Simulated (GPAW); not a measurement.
# Bulk plasmon of aluminium: energy and dispersion from the valence-electron density

## Problem

The bulk plasmon is the strongest feature in the low-loss spectrum of electrons sent through an aluminium foil. Its energy serves as a gauge of the local valence-electron density, and its shift with momentum transfer shows how far the valence electrons behave as a free gas. Aluminium, face-centred cubic with three valence electrons per atom, is a favourable case for an estimate by hand.

The cell below was measured by diffraction; the starting structure for the reference calculation came from the Crystallography Open Database.

| quantity | symbol | value | unit | origin |
| --- | --- | --- | --- | --- |
| volume of the cell | $V$ | 16.6 | Å³ | from the cell |
| valence electrons in the cell: 1 Al × 3 | $N$ | 3 | – | counted from the periodic table |
| origin of the cell | $\text{cell}$ | measured (diffraction) | – | structure |
| k-point mesh of the calculation | $\mathbf{k}$ | 21×21×21 | – | setting of the run |
| cutoff for local fields | $E_{LF}$ | 50 | eV | setting of the run |
| broadening | $\eta$ | 0.15 | eV | setting of the run |
| smallest momentum transfer computed | $q_1$ | 0.128 | 1/Å | set by the mesh and the cell |
| larger momentum transfer, same direction | $q_2$ | 0.8958 | 1/Å | set by the mesh and the cell |
| highest computed band above the Fermi level | $E_{top}$ | 24.7 | eV | computed [1] |
| width of the computed loss peak at six tenths of its height | $w$ | 0.96 | eV | computed [1] |

[1] Computed: GPAW 26.7.0, DFT, PBE, plane-wave PAW (GPAW data sets), scalar-relativistic, linear-response TDDFT, finite momentum transfer.

Constants: $\hbar^2/2m_0$ = 3.81 eV Å²; $e^2/4\pi\varepsilon_0$ = 14.4 eV Å; $a_B$ = 0.52918 Å.

(a) Find the energy at which a uniform gas of these electrons has its loss peak at zero momentum transfer.

(b) Derive how the peak moves at small $q$, and evaluate its position at $q_1$ and its rise from $q_1$ to $q_2$.

(c) Estimate the wavenumber beyond which the plasmon decays into electron-hole pairs, and decide on which side of it $q_2$ lies.

(d) Compare with a calculation that includes the band structure. Which transitions can account for a difference, and which input limits the estimate?

## Solution

### The zero of the dielectric function

A free electron in a field of frequency $\omega$ obeys $m_0\ddot{x}=-eE$. Summing the dipoles of $n$ electrons per volume gives

$$\varepsilon(\omega)=1-\frac{\omega_p^2}{\omega^2},\qquad \omega_p^2=\frac{ne^2}{\varepsilon_0 m_0}.$$

The approximations are that the lattice potential, the core polarization and damping are neglected. The loss function $-\mathrm{Im}\,(1/\varepsilon)$ then peaks where $\varepsilon=0$, at $\omega=\omega_p$.

The density is

$$n=\frac{N}{V}=\frac{3}{16.60\ \text{Å}^3}=0.1807\ \text{Å}^{-3}.$$

In units of eV and Å the plasma energy follows from

$$(\hbar\omega_p)^2=8\pi n\,\frac{e^2}{4\pi\varepsilon_0}\,\frac{\hbar^2}{2m_0},$$

$$\hbar\omega_p=\sqrt{8\pi\times0.1807\times14.400\times3.8100}\ \text{eV}=15.78\ \text{eV}.$$

Under the root, Å⁻³ multiplies eV Å and eV Å², which leaves eV².

The same density gives the radius of the sphere that holds one electron, in Bohr radii:

$$r_s=\frac{1}{a_B}\left(\frac{3}{4\pi n}\right)^{1/3}=\frac{1}{0.52918}\left(\frac{3}{4\pi\times0.1807}\right)^{1/3}=2.07.$$

### Dispersion from the motion of the electrons

At finite $q$ each electron sees a frequency shifted by its own velocity $\mathbf v$. In the random-phase approximation (RPA), the Lindhard function can be written as an average over the Fermi sphere:

$$\varepsilon(q,\omega)=1-\omega_p^2\left\langle\frac{1}{(\omega-\mathbf q\cdot\mathbf v)^2-(\hbar q^2/2m_0)^2}\right\rangle .$$

With $\langle(\mathbf q\cdot\mathbf v)^2\rangle=v_F^2q^2/5$ and $\langle(\mathbf q\cdot\mathbf v)^4\rangle=3v_F^4q^4/35$, the zero lies at

$$\omega^2=\omega_p^2+\frac35v_F^2q^2+\left[\left(\frac{\hbar q^2}{2m_0}\right)^2+\frac{12}{175}\frac{v_F^4q^4}{\omega_p^2}\right]+\dots$$

Dropping the bracket and expanding the square root to first order gives

$$E_{pl}(q)=\hbar\omega_p+\alpha\frac{\hbar^2q^2}{m_0},\qquad \alpha=\frac{3E_F}{5\hbar\omega_p}.$$

The Fermi wavenumber and energy are

$$k_F=(3\pi^2n)^{1/3}=(3\pi^2\times0.1807)^{1/3}\ \text{Å}^{-1}=1.749\ \text{Å}^{-1},$$

$$E_F=\frac{\hbar^2}{2m_0}k_F^2=3.8100\times1.749^2\ \text{eV}=11.65\ \text{eV},$$

and therefore

$$\alpha=\frac{3\times11.65}{5\times15.78}=0.443.$$

Since $\hbar^2/m_0$ is twice the tabulated constant, the plasmon energy at the smaller momentum transfer is

$$E_{pl}(q_1)=15.78+0.443\times2\times3.8100\times0.1280^2=15.84\ \text{eV},$$

and the rise to the larger one is

$$\Delta E=0.443\times2\times3.8100\times(0.8958^2-0.1280^2)\ \text{eV}=2.65\ \text{eV}.$$

### Decay into electron-hole pairs

The fastest electrons keep pace with the wave when $qv_F\approx\omega_p$. This gives

$$q_c\approx\frac{\hbar\omega_p}{\hbar^2k_F/m_0}=\frac{15.78}{2\times3.8100\times1.749}\ \text{Å}^{-1}=1.18\ \text{Å}^{-1}.$$

The condition leaves out two things: the rise of the plasmon, $\alpha\hbar^2q^2/m_0$, and the recoil energy $\hbar^2q^2/2m_0$, which lifts the upper edge of the pair energies. Because $\alpha$ is close to one half, they nearly cancel. The larger momentum transfer $q_2$ lies below $q_c$, so in the free gas the plasmon is still a distinct mode there.

| step | symbol | value | unit |
| --- | --- | --- | --- |
| valence-electron density | $n$ | 0.1807 | 1/Å³ |
| free-electron plasma energy | $\hbar\omega_p$ | 15.78 | eV |
| density parameter | $r_s$ | 2.07 | – |
| Fermi wavenumber | $k_F$ | 1.749 | 1/Å |
| Fermi energy | $E_F$ | 11.65 | eV |
| dispersion coefficient | $\alpha$ | 0.443 | – |
| critical wavenumber | $q_c$ | 1.18 | 1/Å |
| plasmon energy at the smallest q | $E_{pl}(q_1)$ | 15.84 | eV |
| rise of the plasmon energy from q₁ to q₂ | $\Delta E$ | 2.65 | eV |

### Comparison with the band-structure calculation

The reference is itself a computed spectrum: an RPA response with local fields, built on PBE bands. Its plasmon energy is the maximum of the loss curve after Gaussian smoothing.

| quantity | this estimate | held against | unit | estimate less reference |
| --- | --- | --- | --- | --- |
| plasmon energy at the smallest q, against the maximum of the smoothed loss function (RPA with local fields) | 15.84 | 15.2 (a) | eV | +0.64 (+4.2 %) |
| rise from q₁ to q₂, against the shift of the smoothed loss maximum | 2.65 | 2.6 (a) | eV | +0.050 |

(a) Full calculation, as in [1].

At $q_1$ the estimate is high by 0.64 eV. The width in the data table is 0.96 eV, and the maximum is fixed only to a fraction of that. The difference is thus probably real, but its size is uncertain by perhaps a few tenths of an eV.

The lattice potential moves part of the oscillator strength from zero frequency to interband transitions. If a small share $f$ moves to $\omega_j$, with the total strength unchanged, the zero of

$$\varepsilon=1-\omega_p^2\left[\frac{1-f}{\omega^2}+\frac{f}{\omega^2-\omega_j^2}\right]$$

shifts to

$$\omega^2\approx\omega_p^2\left[1-\frac{f\,\omega_j^2}{\omega_j^2-\omega_p^2}\right].$$

Transitions below the plasmon push it up, and those above pull it down. Aluminium's prominent interband absorption lies at roughly a tenth of the plasma energy, so its upward push is well below one per cent. Transitions above the plasmon have the right sign, and a few per cent of the strength placed there would lower $\omega^2$ by the required 8 % or so. This cause is argued here from sign and size; the comparison alone does not prove it. The finite set of empty bands cannot explain the difference: adding the missing higher transitions would lower the reference slightly further.

The rise from $q_1$ to $q_2$ agrees within the rounding of the reference. That is closer than the expansion warrants. At $q_2$ the bracketed fourth-order terms would raise the estimate by about 0.4 eV, while keeping the square root would lower it by about 0.2 eV. The agreement should be read as good to a few tenths of an eV.

Both sides of this comparison are RPA results, so it does not test the missing exchange-correlation kernel. That kernel lowers the dispersion coefficient in real solids, and a measured rise should therefore be smaller.

For the loss spectrum, the estimate places the plasmon near 16 eV, probably somewhat too high, with an upward shift quadratic in $q$ until the mode merges with the pair excitations near $q_c$.

### The limiting input

The plasma energy scales as $(N/V)^{1/2}$. A one per cent error in the volume would move it by only half a per cent, about 0.08 eV, and the reference calculation uses the same cell. The limiting input is $N=3$: the count is certain, but treating all three electrons as free is not exact. The plasmon shift is less sensitive to density, since $E_F\propto n^{2/3}$ and $\hbar\omega_p\propto n^{1/2}$ give $\alpha\propto n^{1/6}$.

Wall times in the study that this comes from, which may hold more runs than are used here (GPAW, PBE, Al, 1 atom, cutoff 500 eV), on shared hosts:

| run | k-mesh | local-field cutoff | hardware | wall time |
| --- | --- | --- | --- | --- |
| states at fixed density | 21×21×21 | – | 1 thread of Arm Neoverse V2 | 25 s |
| dielectric function | 21×21×21 | 50 eV | 1 thread of Arm Neoverse V2 | 5.7 s |
| loss spectrum | 21×21×21 | 50 eV | 1 thread of Arm Neoverse V2 | 48 s |
| SCF | 9×9×9 | – | 1 thread of Intel Xeon 6975P-C (Granite Rapids) | 1.8 s |

Each time is that of one step. Some steps read the files of earlier runs, which need not all be listed here.
